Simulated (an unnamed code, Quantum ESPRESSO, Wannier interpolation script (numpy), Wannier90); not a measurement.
# Fe: cost and accuracy of the Hall conductivities, part 2 of 2

Aim: repeat the whole chain for Fe with tighter settings, and see what each step buys.

unnamed code; PBE, plane waves, spinors with spin–orbit coupling; Wannier interpolation.

So far. Step 5 (Self-consistent run, the unnamed code): Against the run before, the free energy moves by -972 meV an atom. Step 6 (The Wannier set): The run wrote the overlaps, projections and energies for the next step.

### 7. Berry-phase sums

Level of this step: Wannier interpolation of PBE plane-wave DFT on spinors with spin-orbit coupling, norm-conserving fully relativistic potentials; rigid bands, intrinsic parts; majority spin along the axis (Wannier interpolation script (numpy)).

The script again builds its own model from the overlaps and sums it.

File berry.in:

```
seed = w
model = projections
fermi_energy = 18.33123
temperature = 300
threads = 16
electrons = 8
moments = 0.000 0.000 2.168
meshes = 49 49 49  105 105 105  154 154 154
reduce_mesh = true
outer_window = 9.82 64.55
frozen_window = 9.82 21.33
subspace_iterations = 15
spread_steps = 150
start = atomic
l_leaves_out = 2  # p shells of the metals
broadening = 0.1
plane = -0.5 -0.5 -0.0  1 0 0  0 1 0
plane_points = 61
node_window = 0.2
node_mesh = 14
tight_binding_limit = true
bands_file = bands.tsv
path = 0 0 0  0.5 -0.5 0.5  0 -0 0.5  0 0 0  0.25 0.25 0.25  0.5 -0.5 0.5
check_window = 1.5
```

Started as:

```bash
$ python berry.py berry.in
```

Numbers of over 12 decimals in the logs are rounded to 6 here.

What it wrote:

```text
Wannier interpolation of Berry-phase quantities

 bands 44, functions 18, k-points 343 (7 7 7), neighbours 12
 states in the outer window: 28 to 35; frozen: 10 to 12
 subspace: Omega_I = 10.6186 A^2 after 15 iterations; least singular value of the projections 7.12e-02; spread descent 15 steps; share on the trial orbitals 0.9906
 total spread 17.2425 A^2
   n      centre (A)                     spread (A^2)
   1    0.0000    0.0000    0.0000     1.3764
   2    0.0000    0.0000    0.0000     1.4158
   3    0.0000    0.0000    0.0000     1.5808
   4    0.0000    0.0000    0.0000     1.6361
   5    0.0000    0.0000    0.0000     1.5808
   6    0.0000    0.0000    0.0000     1.6360
[...]
sums are averaged over 16 operations of the point group (8 with time reversal)
 Fermi level of the model for 8 electrons at 300 K: 18.3347 eV (+3 meV from the typed one)

 bands on the path within 1.5 eV of the Fermi level: miss against the run's own, r.m.s. 6.1 meV, largest 25 meV (639 levels)
 model ready after 19 s

 anomalous Hall conductivity at the Fermi level (S/cm)
   mesh            T = 0: yz          zx          xy    |  T: yz          zx          xy       seconds   points summed
   49   49   49          0.0         0.0      -770.9  |         0.0         0.0      -772.4      11.6    117649
  105  105  105          0.0         0.0      -824.2  |         0.0         0.0      -756.6      10.0     98784
  154  154  154          0.0         0.0      -759.4  |         0.0         0.0      -744.4      28.1    286062
 mesh 49 49 49: spin Hall z:xy x:yz y:zx     121.9     600.5     583.2; orbital    2388.1    2358.0    2401.0; Nernst   0.000   0.000   0.119
 mesh 105 105 105: spin Hall z:xy x:yz y:zx     119.1     658.8     650.3; orbital    2375.6    2380.3    2382.5; Nernst   0.000   0.000  -0.186
 mesh 154 154 154: spin Hall z:xy x:yz y:zx     114.5     628.1     634.5; orbital    2371.5    2368.6    2376.7; Nernst   0.000   0.000   0.029
 without the off-diagonal position elements, mesh 105 105 105, at T:         0.0         0.0      -752.1
 largest part removed by the averaging on the shifted mesh 49 49 49 (noise of model and mesh): ahc 2, shc 185, ohc 25

 at the Fermi level, T = 300 K: states below 8.000, density of states 1.010 /eV a cell
 anomalous Nernst conductivity yz zx xy (A/(m K)):     0.000     0.000     0.029
 plasma energies xx yy zz (eV):    6.434    6.434    6.413
 spin moment of the model (muB):    0.000    0.000    2.236
 orbital moment about the atoms (muB):   0.0000   0.0000   0.0505
 spin Hall conductivity ((hbar/e) S/cm); rows current, columns field
   x         0.0        0.0        0.0
             0.0        0.0      628.1
             0.0     -634.5        0.0
   y         0.0        0.0     -628.1
             0.0        0.0        0.0
           634.5        0.0        0.0
   z         0.0      114.5        0.0
          -114.5        0.0        0.0
             0.0        0.0        0.0
 orbital (atom-centred) Hall conductivity ((hbar/e) S/cm); rows current, columns field
   x         0.0        0.0        0.0
             0.0        0.0     2368.6
             0.0    -2376.7        0.0
   y         0.0        0.0    -2368.6
             0.0        0.0        0.0
          2376.7        0.0        0.0
   z         0.0     2371.5        0.0
         -2371.5        0.0        0.0
             0.0        0.0        0.0
[...]
curvature map on 61 x 61 points: largest |Omega| x y z (A^2)        2.9        2.9       15.4

 touching points of neighbouring bands within 0.2 eV: 16 found (4 s; the search isn't exhaustive)
    k (fractional)              lower band  E-EF (eV)  Chern number
   0.4514  -0.4514   0.2552        7       0.130 line or unresolved
  -0.4514   0.4514   0.2552        7       0.130 line or unresolved
  -0.4734  -0.4734   0.4734        6       0.075       +1
   0.2452  -0.2452   0.4257        7       0.032 line or unresolved
  -0.2452   0.2452   0.4257        7       0.032 line or unresolved
  -0.2582   0.2582  -0.4624        7       0.160 line or unresolved
   0.2582  -0.2582  -0.4624        7       0.160 line or unresolved
  -0.4424   0.4424   0.2521        7       0.099 line or unresolved
   0.4424  -0.4424   0.2521        7       0.099 line or unresolved
   0.4625  -0.4625   0.2582        7       0.161 line or unresolved
  -0.4625   0.4625   0.2582        7       0.161 line or unresolved
  -0.4272   0.4272   0.2459        7       0.039 line or unresolved
   0.4272  -0.4272   0.2459        7       0.039 line or unresolved
  -0.2615   0.2615  -0.4812        7       0.195 line or unresolved
   0.2615  -0.2615  -0.4812        7       0.195 line or unresolved
  -0.4326   0.4326   0.2483        7       0.062 line or unresolved

 done after 82 s
```

Run time: 83 s. Hardware: 16 threads of Arm Neoverse N1, shared host; peak memory 0.63 GiB; 15 min of CPU time.

The model follows the run's bands within 1.5 eV of the Fermi energy to 6.1 meV r.m.s. and 25 meV at worst, inside the 50 and 400 meV that were set as limits.

On the meshes from coarse to fine the Hall conductivity along the spin axis at 300 K reads -772, -757 and -744 S/cm. The last step changes it by about 2 %, in the same direction as the step before and not much less, so it is still drifting.

On the meshes from coarse to fine the spin Hall component z:xy at 300 K reads 122, 119 and 114 (hbar/e) S/cm. The last step changes it by about 4 %, in the same direction as the step before and not much less, so it is still drifting.

### 8. SCF on spinors, the unnamed code

The chain is run anew with the cutoff, the self-consistent mesh, the Wannier mesh and the top of the frozen window raised together, so their effects aren't told apart.

Starting order: parallel moments, majority spin along (0.00, 0.00, 1.00).

File input.yaml:

```yaml
crystal:
  lattice:
    - [-1.4201633333, 1.4201633333, 1.4201633333]
    - [1.4201633333, -1.4201633333, 1.4201633333]
    - [1.4201633333, 1.4201633333, -1.4201633333]
  atoms:
    - { symbol: Fe, position: [0.0, 0.0, 0.0], spin: 2.8, spin_axis: [0.0, 0.0, 1.0] }
kpoints:
  mp_grid: { grid: [13, 13, 13] }
  band_path:
    path:
      - [0.0, 0.0, 0.0]
      - [0.5, -0.5, 0.5]
      - [0.0, 0.0, 0.5]
      - [0.0, 0.0, 0.0]
      - [0.25, 0.25, 0.25]
      - [0.5, -0.5, 0.5]
    npoints: 15
scf:
  occupations: { method: fermi_dirac, width: 0.05 }
  n_extra_bands: 12
  max_iter: 120
hamiltonian:
  xc: pbe
  pseudopotentials: { kind: nc_fr }
magnetization:
  noncollinear: true
  spin_orbit: true
basis:
  ecutwfc: 1220.0
output:
  write_bands: true
  eigenvalues: true
checkpoint:
  write: ck
```

Started as:

```bash
$ dft run input.yaml --threads 16 --pin off --max-ram 30720MiB --backend cpu --events-out ev --progress --plain --runs-dir out
```

What it wrote:

```text
[...]
Crystal: 1 atoms, lattice volume = 11.457 Å³
Basis set: ecut = 1220 eV, 1061 PW (Γ)
Bands: 28, of which v1, the nominal top of the filled ones, is band 16 counted from 1 (15 counted from 0)
Symmetry: 8 space group operations + 8 with time reversal
[...]
k-points: 196 of 2197 (time reversal used)
[...]
k-point 0: bands = [... 12 lower, 16.0319, 17.1906, 17.1982, 18.1346, 18.1566, 18.1877, 20.2426, 20.2437, ... 8 higher]
  k-point 1: bands = [... 12 lower, 16.1365, 17.1272, 17.2037, 18.0764, 18.1392, 18.3067, 20.1539, 20.2496, ... 8 higher]
  k-point 2: bands = [... 12 lower, 16.5042, 17.0184, 17.2224, 17.8581, 18.0517, 18.7142, 19.9770, 20.2715, ... 8 higher]
  k-point 195: bands = [... 12 lower, 18.2885, 18.3032, 18.3841, 20.7263, 20.7379, 20.8492, 27.3052, 27.6553, ... 8 higher]
[key lines of the parts left out:]
SCF converged after 13 iterations
Magnetization: |M| = 2.2567 μB,  M = (-0.0000, +0.0000, +2.2567) μB
Free energy (F): -3410.221243 eV
Fermi energy:    18.349202 eV
```

Elapsed: 14 s, on 16 threads; peak memory 0.9 GiB; 3.3 min of CPU time.

Read from the output:

* Fermi energy: 18.35 eV
* magnetization: 2.257 μB

The run ends ferromagnetic, in the typed pattern.

Against the run before, the free energy moves by -172 meV an atom.

### 9. Wannier functions

The Wannier step is made anew for this run.

Trial orbitals: Fe 4s, Fe 4p and Fe 3d (18 spinor functions). The windows are counted from the Fermi energy of the run before: outer to 48.0 eV above it, frozen to 4.0 eV.

input.yaml, the sections that differ from step 8:

```yaml
kpoints:
  mp_grid: { grid: [13, 13, 13] }
checkpoint:
  read: ck
  post_process_only: true
output:
  wannier:
    kmesh: [8, 8, 8]
    projections:
      - { species: Fe, l: s, shell: 4 }
      - { species: Fe, l: p, shell: 4 }
      - { species: Fe, l: d, shell: 3 }
    seedname: w
    disentanglement:
      window: [9.81, 66.35]
      frozen_window: [9.81, 22.35]
      conv_tol: 1.0e-07
      mix: 0.5
    minimise: true
    conv_tol: 1.0e-05
    max_iter: 1500
    write_tb: true
    ahc: { kmesh: [24, 24, 24], sigma_tolerance_s_per_cm: 25.0 }
# crystal, scf, hamiltonian, magnetization, basis: as in step 8
```

What it wrote:

```text
[...]
Fe: the file doesn't list 4p, so it is added from the neutral free atom
[...]
Crystal: 1 atoms, lattice volume = 11.457 Å³
Basis set: ecut = 1220 eV, 1061 PW (Γ)
Bands: 28, of which v1, the nominal top of the filled ones, is band 16 counted from 1 (15 counted from 0)
Symmetry: 8 space group operations + 8 with time reversal
[...]
k-points: 196 of 2197 (time reversal used)
[...]
k-point 2: bands = [... 12 lower, 16.5042, 17.0184, 17.2224, 17.8581, 18.0517, 18.7142, 19.9770, 20.2715, ... 8 higher]
  k-point 195: bands = [... 12 lower, 18.2885, 18.3032, 18.3841, 20.7263, 20.7379, 20.8492, 27.3052, 27.6553, ... 8 higher]
Wannier search: line search 1 of at most 1500: gauge-dependent spread (as the search counts it) 6.6693001 Å², largest recent change 2.8e0 Å² and fall left 1.5e-2 Å² against conv_tol 1.0e-5 Å², 0 stops escaped
[key lines of the parts left out:]
Magnetization: |M| = 2.2567 μB,  M = (-0.0000, -0.0000, +2.2567) μB
Free energy (F): -3410.221243 eV
Fermi energy:    18.349202 eV
```

The job ended after 51 s (16 threads; peak memory 1.9 GiB; 8.4 min of CPU time).

This step gave:

* gauge-invariant spread: 10.59 Å²
* total spread: 13.10 Å²
* line searches of the spread: 34
* subspace iterations: 90
* mean miss of frozen states between mesh points: 0.003151 eV

The run warns that some states missed the solver's threshold; the test on the path below shows whether that reached the model.

### 10. Berry-phase sums

The script again builds its own model from the overlaps and sums it.

File berry.in:

```
seed = w
model = projections
fermi_energy = 18.34920
temperature = 300
threads = 16
electrons = 8
moments = 0.000 -0.000 2.247
meshes = 48 48 48  104 104 104  160 160 160
reduce_mesh = true
outer_window = 9.81 65.08
frozen_window = 9.81 22.35
subspace_iterations = 15
spread_steps = 150
start = atomic
l_leaves_out = 2  # p shells of the metals
broadening = 0.05
plane = -0.5 -0.5 -0.0  1 0 0  0 1 0
plane_points = 61
node_window = 0.2
node_mesh = 14
tight_binding_limit = true
bands_file = bands.tsv
path = 0 0 0  0.5 -0.5 0.5  0 -0 0.5  0 0 0  0.25 0.25 0.25  0.5 -0.5 0.5
check_window = 1.5
```

Started as:

```bash
$ python berry.py berry.in
```

What it wrote:

```text
Wannier interpolation of Berry-phase quantities

 bands 44, functions 18, k-points 512 (8 8 8), neighbours 12
 states in the outer window: 24 to 35; frozen: 10 to 12
 subspace: Omega_I = 10.8160 A^2 after 15 iterations; least singular value of the projections 6.99e-02; spread descent 17 steps; share on the trial orbitals 0.9915
 total spread 17.5964 A^2
   n      centre (A)                     spread (A^2)
   1    0.0000    0.0000    0.0000     1.4157
   2    0.0000    0.0000    0.0000     1.4575
   3    0.0000    0.0000    0.0000     1.6236
   4    0.0000    0.0000    0.0000     1.6864
   5    0.0000    0.0000    0.0000     1.6236
   6    0.0000    0.0000    0.0000     1.6864
[...]
sums are averaged over 16 operations of the point group (8 with time reversal)
 Fermi level of the model for 8 electrons at 300 K: 18.3390 eV (-10 meV from the typed one)

 bands on the path within 1.5 eV of the Fermi level: miss against the run's own, r.m.s. 2.5 meV, largest 16 meV (645 levels)
 model ready after 29 s

 anomalous Hall conductivity at the Fermi level (S/cm)
   mesh            T = 0: yz          zx          xy    |  T: yz          zx          xy       seconds   points summed
   48   48   48          0.0         0.0      -749.7  |         0.0         0.0      -735.9      12.0    110592
  104  104  104          0.0         0.0     -1113.4  |         0.0         0.0      -746.1      10.7    100352
  160  160  160          0.0         0.0      -784.9  |         0.0         0.0      -752.3      34.5    328192
 mesh 48 48 48: spin Hall z:xy x:yz y:zx     107.6     665.3     665.7; orbital    2334.7    2349.1    2318.4; Nernst   0.000   0.000   0.147
 mesh 104 104 104: spin Hall z:xy x:yz y:zx     115.7     669.4     686.0; orbital    2356.6    2351.2    2360.3; Nernst   0.000   0.000   0.354
 mesh 160 160 160: spin Hall z:xy x:yz y:zx     107.2     648.8     643.1; orbital    2353.8    2359.9    2362.1; Nernst   0.000   0.000  -0.132
 without the off-diagonal position elements, mesh 104 104 104, at T:         0.0         0.0      -741.5
 largest part removed by the averaging on the shifted mesh 48 48 48 (noise of model and mesh): ahc 7, shc 226, ohc 22

 at the Fermi level, T = 300 K: states below 8.000, density of states 1.013 /eV a cell
 anomalous Nernst conductivity yz zx xy (A/(m K)):     0.000     0.000    -0.132
 plasma energies xx yy zz (eV):    6.447    6.447    6.425
 spin moment of the model (muB):    0.000    0.000    2.265
 orbital moment about the atoms (muB):   0.0000   0.0000   0.0506
 spin Hall conductivity ((hbar/e) S/cm); rows current, columns field
   x         0.0        0.0        0.0
             0.0        0.0      648.8
             0.0     -643.1        0.0
   y         0.0        0.0     -648.8
             0.0        0.0        0.0
           643.1        0.0        0.0
   z         0.0      107.2        0.0
          -107.2        0.0        0.0
             0.0        0.0        0.0
 orbital (atom-centred) Hall conductivity ((hbar/e) S/cm); rows current, columns field
   x         0.0        0.0        0.0
             0.0        0.0     2359.9
             0.0    -2362.1        0.0
   y         0.0        0.0    -2359.9
             0.0        0.0        0.0
          2362.1        0.0        0.0
   z         0.0     2353.8        0.0
         -2353.8        0.0        0.0
             0.0        0.0        0.0
[...]
curvature map on 61 x 61 points: largest |Omega| x y z (A^2)        4.9        4.9       15.2

 touching points of neighbouring bands within 0.2 eV: 16 found (6 s; the search isn't exhaustive)
    k (fractional)              lower band  E-EF (eV)  Chern number
   0.0769  -0.0769   0.0780        8      -0.197 line or unresolved
  -0.2543   0.2543   0.4741        7       0.173 line or unresolved
   0.2543  -0.2543   0.4741        7       0.173 line or unresolved
   0.0350   0.0350  -0.0350        9      -0.154       -1
  -0.4721  -0.4721   0.4721        6       0.047       +1
   0.2407  -0.2407   0.4306        7       0.039 line or unresolved
  -0.2407   0.2407   0.4306        7       0.039 line or unresolved
   0.4236  -0.4236   0.2373        7       0.008 line or unresolved
  -0.4236   0.4236   0.2373        7       0.008 line or unresolved
   0.4240  -0.4240  -0.2375        7       0.010 line or unresolved
  -0.4240   0.4240  -0.2375        7       0.010 line or unresolved
  -0.2549   0.2549  -0.4780        7       0.180 line or unresolved
   0.2549  -0.2549  -0.4780        7       0.180 line or unresolved
   0.4459  -0.4459   0.2468        7       0.098 line or unresolved
  -0.4459   0.4459   0.2468        7       0.098 line or unresolved
  -0.0350  -0.0350   0.0350        9      -0.154       +1

 done after 103 s
```

Run time: 1.7 min. Hardware: 16 threads; peak memory 0.92 GiB.

The model follows the run's bands within 1.5 eV of the Fermi energy to 2.5 meV r.m.s. and 16 meV at worst, inside the 50 and 400 meV that were set as limits.

On the meshes from coarse to fine the Hall conductivity along the spin axis at 300 K reads -736, -746 and -752 S/cm. The last step changes it by under 1 %, so at the Fermi energy the sum has settled for this model.

On the meshes from coarse to fine the spin Hall component z:xy at 300 K reads 108, 116 and 107 (hbar/e) S/cm. The last step changes it by about 8 %.

### 11. The runs together

```csv
run,Hall conductivity along the spin axis (S/cm),spin Hall conductivity ((hbar/e) S/cm),"miss along the path near the Fermi energy, r.m.s. (eV)",core-minutes
"860 eV, SCF 8×8×8, Wannier 6×6×6",-631,41,0.0171,-
"980 eV, SCF 10×10×10, Wannier 7×7×7",-744,114,0.00613,29
"1220 eV, SCF 13×13×13, Wannier 8×8×8",-752,107,0.00252,45
```

The runs together. Table of anomalous Hall conductivity by shift of the Fermi energy, zero at the neutral filling:

| shift of the Fermi energy (eV) | 860 eV, SCF 8×8×8, Wannier 6×6×6 (S/cm) | 980 eV, SCF 10×10×10, Wannier 7×7×7 (S/cm) | 1220 eV, SCF 13×13×13, Wannier 8×8×8 (S/cm) |
| --- | --- | --- | --- |
| -1.50 | 411 | 573 | 602 |
| -1.40 | 362 | 87.2 | 228 |
| -1.30 | -33.7 | -500 | -488 |
| -1.20 | -800 | -1065 | -1081 |
| -1.10 | -1197 | -1284 | -1166 |
| -1.00 | -1371 | -1430 | -1392 |
| -0.90 | -382 | -186 | -223 |
| -0.80 | 261 | 422 | 460 |
| -0.65 | 385 | 314 | 392 |
| -0.55 | 152 | -8 | 24.6 |
| -0.45 | -178 | -184 | -217 |
| -0.35 | -358 | -472 | -365 |
| -0.25 | -468 | -718 | -643 |
| -0.15 | -746 | -662 | -713 |
| -0.05 | -790 | -722 | -734 |
| 0.00 | -631 | -744 | -752 |
| 0.05 | -575 | -721 | -711 |
| 0.15 | -655 | -602 | -634 |
| 0.25 | -669 | -665 | -666 |
| 0.35 | -468 | -532 | -509 |
| 0.45 | -393 | -437 | -414 |
| 0.55 | -389 | -413 | -404 |
| 0.65 | -388 | -389 | -390 |
| 0.80 | -372 | -381 | -376 |
| 0.90 | -375 | -361 | -361 |
| 1.00 | -361 | -367 | -361 |
| 1.10 | -360 | -371 | -363 |
| 1.20 | -381 | -380 | -374 |
| 1.30 | -395 | -389 | -382 |
| 1.40 | -411 | -407 | -398 |
| 1.50 | -426 | -441 | -430 |

### 12. What came out

| Item | Value |
| --- | --- |
| Hall conductivity along the spin axis, 860 eV, SCF 8×8×8, Wannier 6×6×6 | -631 S/cm |
| Hall conductivity along the spin axis, 980 eV, SCF 10×10×10, Wannier 7×7×7 | -744 S/cm |
| Hall conductivity along the spin axis, 1220 eV, SCF 13×13×13, Wannier 8×8×8 | -752 S/cm |

What this shows: From the first to the last of the runs compared the Hall conductivity along the spin axis goes from -631 to -752 S/cm; the last two runs agree within 2 %. In doubt for 860 eV, SCF 8×8×8, Wannier 6×6×6: the spin Hall value (on the coarsest mesh the averaging over the point group removed a part that isn't small against it). In doubt for 980 eV, SCF 10×10×10, Wannier 7×7×7: the spin Hall value (on the coarsest mesh the averaging over the point group removed a part that isn't small against it). In doubt for 1220 eV, SCF 13×13×13, Wannier 8×8×8: the spin Hall value (on the coarsest mesh the averaging over the point group removed a part that isn't small against it). The spin Hall value goes 41? → 114? → 107? (? marks a value in doubt). Some of the Wannier steps also ran the program's own minimisation, which adds to their cost and isn't used in the sums. Even the last cutoff lies under the one recommended for the potentials. The net moment goes 2.36 → 2.17 → 2.26 μB, and the miss along the path 17 → 6.1 → 2.5 meV. Only the intrinsic part is computed; wherever there are carriers, scattering adds side-jump and skew parts of either sign. The typed magnetic state was kept.

Computed beside measured (counted along the magnetisation):

```
                                 run  computed (S/cm)  measured  ratio
    860 eV, SCF 8×8×8, Wannier 6×6×6              631      1032   0.61
 980 eV, SCF 10×10×10, Wannier 7×7×7              744      1032   0.72
1220 eV, SCF 13×13×13, Wannier 8×8×8              752      1032   0.73
```

Verdict: The last run gives 0.73 of the measured value, the right size but not more. The cited paper computes 753 S/cm itself, close to the value here, so the miss is not peculiar to this run. The direction of the moments in the measurement isn't matched here. Measured values hold side-jump and skew-scattering parts, disorder and temperature, and differ between samples; the intrinsic part is sensitive to where the functional puts states near the Fermi energy.

[Logs and program files are shortened in this print: banners, set-up blocks, solver, clock and traceback lines can be left out without a mark of their own.]

[Logs are printed without paths, hosts, clocks, repeated set-up lines and the standing remarks that a program may print on its own settings, such as how far it seeks lower states.]

[Hosts, paths, dates, database ids (printed as entryN), source tags and the programs' standing remarks are cut or masked in the printed files.]

[Where a cell is said to come from a database of computed structures, the database is the Materials Project.]

[Lattice constants of own cells that a recipe calls measured were typed without a cited source.]

[This study's Quantum ESPRESSO runs used version 7.5.]
